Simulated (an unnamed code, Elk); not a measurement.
# CdCl2 (model structure): second-harmonic generation and kin

How strongly does CdCl2 (model structure) double the frequency of light? The structure is a model built here, which may or may not match a known phase. The cell is first relaxed with the unnamed code.

Calculated with Elk 11.2.3 (patched build); DFT, PBE, all-electron APW+lo, Dirac cores, scalar-relativistic bands, independent-particle optical response without local fields.

Report form: the programs' logs are mostly left out.

## Step 1: The structure

The cell holds 3 atoms: 1 Cd and 2 Cl. Its edges and angles: a = 3.925 Å, b = 3.925 Å, c = 29.459 Å, α = 90.0°, β = 90.0°, γ = 90.0°. All Zn replaced by Cd in a single layer of ZnCl2. Vacuum lies along c. The height across the vacuum is the one that the program set for its solve, not the one typed.

## Step 2: Relaxation

The structure was built or cut out here, so it is relaxed before any spectrum is computed.

This step: DFT, PBE, plane-wave PAW, default files, scalar-relativistic, relaxation (unnamed code).

The input, input.yaml:

```yaml
crystal:
  lattice:
    - [3.92472393, 0.0, 0.0]
    - [0.0, 3.92472393, 0.0]
    - [0.0, 0.0, 18.6675]
  atoms:
    - { symbol: Cd, position: [0.0, 0.0, 0.5] }
    - { symbol: Cl, position: [0.5, 0.0, 0.57578716] }
    - { symbol: Cl, position: [0.0, 0.5, 0.42421284] }
  periodic: [true, true, false]
kpoints:
  mp_grid: { grid: [6, 6, 1] }
scf:
  occupations: { method: fermi_dirac, width: 0.05 }
hamiltonian:
  xc: pbe
output:
  forces: true
  stress: true
relax:
  f_tol: 0.02
  max_steps: 50
  cell: {}
```

On the command line:

```sh
> dft run input.yaml --threads 4 --pin off --max-ram 8192MiB --backend cpu --events-out ev --progress --plain --runs-dir out
```

The job ended after 11 s (4 threads of Arm Neoverse V2, shared host; peak memory 0.66 GiB).

With the open boundary the program solves in a cell lengthened to 29.5 Å along the normal; volumes below are of that cell.

The steps of the relaxation:

| step | energy less that of the first step (eV) | largest force component (eV/Å) | volume (Å³) |
| --- | --- | --- | --- |
| 1 | 0.0000 | 0.8315 | 453.77 |
| 2 | -0.1132 | 0.0461 | 462.77 |
| 3 | -0.1183 | 0.0110 | 468.81 |
| 4 | -0.1241 | 0.0499 | 483.61 |
| 5 | -0.1249 | 0.0261 | 488.45 |
| 6 | -0.1250 | 0.0009 | 489.14 |
| 7* | -0.1258 | 0.0009 | 489.14 |

Relaxation steps marked * repeat the geometry before them on a plane-wave basis chosen anew for their cell, so energy and pressure can jump there.

The run keeps the 8 symmetry operations that it works with, so distortions that break them were not tested.

| cell as run | before | after | change |
| --- | --- | --- | --- |
| a (Å) | 3.925 | 4.075 | +3.8 % |
| b (Å) | 3.925 | 4.075 | +3.8 % |

The atoms that moved most (Å, along periodic axes as changes of fractional coordinates times the final cell, across vacuum about the mean position):

| atom | dx | dy | dz | length |
| --- | --- | --- | --- | --- |
| Cl3 | 0.000 | 0.000 | -0.049 | 0.049 |
| Cl2 | 0.000 | 0.000 | 0.049 | 0.049 |

The relaxed structure:

```xyz
3
Lattice="4.0748 0.0000 0.0000 0.0000 4.0748 0.0000 0.0000 0.0000 29.4590" Properties=species:S:1:pos:R:3
Cd    0.0000    0.0000    9.3338
Cl    2.0374    0.0000   10.7973
Cl    0.0000    2.0374    7.8702
```

The relaxation ends with a largest force component of 8.6e-4 eV/Å.

## Step 3: Ground state

First the ground state: is it a metal or has it a gap?

This step: DFT, PBE, all-electron APW+lo, Dirac cores, scalar-relativistic bands, ground state (Elk 11.2.3 (patched build)).

The cell differs from the one that the last finished run ended in (c 29.459 → 18.668 Å).

The input, elk.in:

```
tasks
  0
  120

xctype
  20

nempty
  30

lorbcnd
  .true.

rgkmax
  7.0

swidth
  0.0018375

maxscl
  100

epsengy
  1e-05

sppath
  './'

avec
  7.700279085614 0.000000000000 0.000000000000
  0.000000000000 7.700279085614 0.000000000000
  0.000000000000 0.000000000000 35.276462431452

atoms
  2
  'Cd.in'
  1
  1.000000000000 0.000000000000 0.500000000000   0.000 0.000 0.000
  'Cl.in'
  2
  0.500000000000 1.000000000000 0.578401345700   0.000 0.000 0.000
  1.000000000000 0.500000000000 0.421598654300   0.000 0.000 0.000

ngridk
  14 14 1
```

On the command line:

```sh
> OMP_NUM_THREADS=4 elk
```

Numbers from this step:

| Quantity | Value |
| --- | --- |
| total energy | -6519 Ha |
| Fermi energy | -4.848 eV |
| DOS at the Fermi level | 2.00e-9 states/eV/cell |
| gap on the k-mesh | 3.651 eV |
| direct gap on the mesh | 3.651 eV |

There is a gap, 3.65 eV on this mesh (points off the mesh can give less).

## Step 4: Independent particles

The spectrum is a sum over vertical transitions between filled and empty bands at the fixed density, so many empty bands are needed.

This step: DFT, PBE, all-electron APW+lo, Dirac cores, scalar-relativistic bands, independent-particle optical response without local fields (Elk 11.2.3 (patched build)).

elk.in, as its differences from that of step 3:

```diff
@@ -1,4 +1,7 @@
 tasks
-  0
-  120
+  121
+
+optcomp
+  1 1
+  3 3
 
@@ -17,9 +20,7 @@
 swidth
-  0.0018375
+  0.0055124
 
-maxscl
-  100
-
-epsengy
-  1e-05
+wplot
+  400 100 0
+  0.0 0.55124
```

On the command line:

```sh
> OMP_NUM_THREADS=4 elk
```

This step gave:

| Item | Value |
| --- | --- |
| static polarisability along x | 0.9963 Å |
| strongest absorbance peak | 10.24 eV |
| peak absorbance | 10.25 % |

The absorbance of the free sheet, E ∥ x has structure finer than the step of the table below, so its rows give means over 0.5 eV, whole bins alone (the curve runs from 0 to 15.0 eV). Peaks (eV: height): 5.44: 4.55, 8.14: 8.96, 10.24: 10.3.

Values under the direct gap are tails of Lorentzian lines. The absorbance of the free sheet, E ∥ x by photon energy; means over each step:

photon energy (eV), absorbance of the free sheet, E ∥ x (%) and a bar:
```
      0.5        0.0 
      1.0        0.0 
      1.5        0.0 
      2.0        0.0 
      2.5        0.0 
      3.0        0.1 
      3.5        0.4 #
      4.0        1.3 ####
      4.5        1.7 #####
      5.0        2.9 #########
      5.5        4.1 ############
      6.0        3.0 #########
      6.5        2.9 #########
      7.0        3.5 ##########
      7.5        4.7 ##############
      8.0        8.0 ########################
      8.5        7.4 ######################
      9.0        7.2 ######################
      9.5        6.9 #####################
     10.0        9.1 ###########################
     10.5       10.0 ##############################
     11.0        9.1 ###########################
     11.5        6.6 ####################
     12.0        5.8 #################
     12.5        6.2 ###################
     13.0        5.5 ################
     13.5        5.0 ###############
     14.0        4.5 #############
     14.5        4.1 ############
```

## Step 5: Second-harmonic generation

The second-order response, which needs sums over three bands.

This step: DFT, PBE, all-electron APW+lo, Dirac cores, scalar-relativistic bands, independent-particle second-harmonic generation (Elk 11.2.3 (patched build)).

elk.in, as its differences from that of step 4:

```diff
@@ -1,7 +1,7 @@
 tasks
-  121
+  125
 
 optcomp
-  1 1
-  3 3
+  1 1 3
+  3 1 1
 
@@ -20,7 +20,7 @@
 swidth
-  0.0055124
+  0.0018375
 
 wplot
-  400 100 0
-  0.0 0.55124
+  240 100 0
+  0.0 0.2205
```

On the command line:

```sh
> OMP_NUM_THREADS=4 elk
```

This step gave:

- largest chi(2) component at low energy: 5.856 nm pm/V
- largest chi(2) at a resonance: 101.1 nm pm/V

|χ(2)(−2ω;ω,ω)| against pump photon energy; values in nm pm/V:

| pump photon energy (eV) | xxz | zxx |
| --- | --- | --- |
| 0.25 | 5.88 | 5.93 |
| 0.50 | 6.11 | 6.18 |
| 0.75 | 6.52 | 6.63 |
| 1.00 | 7.18 | 7.36 |
| 1.25 | 8.19 | 8.52 |
| 1.50 | 9.73 | 10.4 |
| 1.75 | 12.0 | 13.7 |
| 2.00 | 20.0 | 27.1 |
| 2.25 | 40.9 | 34.1 |
| 2.50 | 51.0 | 40.1 |
| 2.75 | 61.1 | 37.1 |
| 3.00 | 41.2 | 44.4 |
| 3.25 | 40.9 | 35.3 |
| 3.50 | 51.4 | 33.8 |
| 3.75 | 37.8 | 48.8 |
| 4.00 | 56.9 | 37.9 |
| 4.25 | 32.7 | 22.1 |
| 4.50 | 21.5 | 13.2 |
| 4.75 | 11.4 | 64.1 |
| 5.00 | 26.1 | 82.4 |
| 5.25 | 19.1 | 75.5 |
| 5.50 | 37.9 | 16.2 |
| 5.75 | 6.76 | 6.86 |

## Step 6: Results

| Item | Value |
| --- | --- |
| static polarisability along x | 0.996 Å |
| strongest absorbance peak | 10.2 eV |
| peak absorbance | 10.3 % |
| largest chi(2) component at low energy (second-harmonic generation, zxx) | 5.86 nm pm/V |

**Reading.** The largest component at low energy is 5.86 nm pm/V; the highest resonance of the components run reaches 101 nm pm/V on the program's fine grid, a height that hangs on mesh and broadening. Excitons and phonon-assisted transitions are missing, and so are local fields; PBE gaps are as a rule too small, which pulls the onset down and the polarisability up. The sum runs over mesh points, so small or evenly spaced maxima can still be ripples of the mesh. In the base run the cell is 18.7 Å high, and the in-plane polarisability is (ε − 1) times that height over 4π; a run in another cell uses its own height. These are independent-particle sums without local fields or excitons, and a gap that is too small makes χ(2) too large. The scripts print values over the cell's volume; the tables give them times the cell height, 1.87 nm. Besides steps told in other documents, this task had 3 steps that ran out of time; those not told in a step above aren't shown.

[Machine, clock and banner lines and Python warnings are left out of the logs.]

[Logs are printed without paths, hosts, clocks, repeated set-up lines and the standing remarks that a program may print on its own settings, such as how far it seeks lower states.]

[Hosts, paths, dates, database ids (printed as entryN), source tags and the programs' standing remarks are cut or masked in the printed files.]
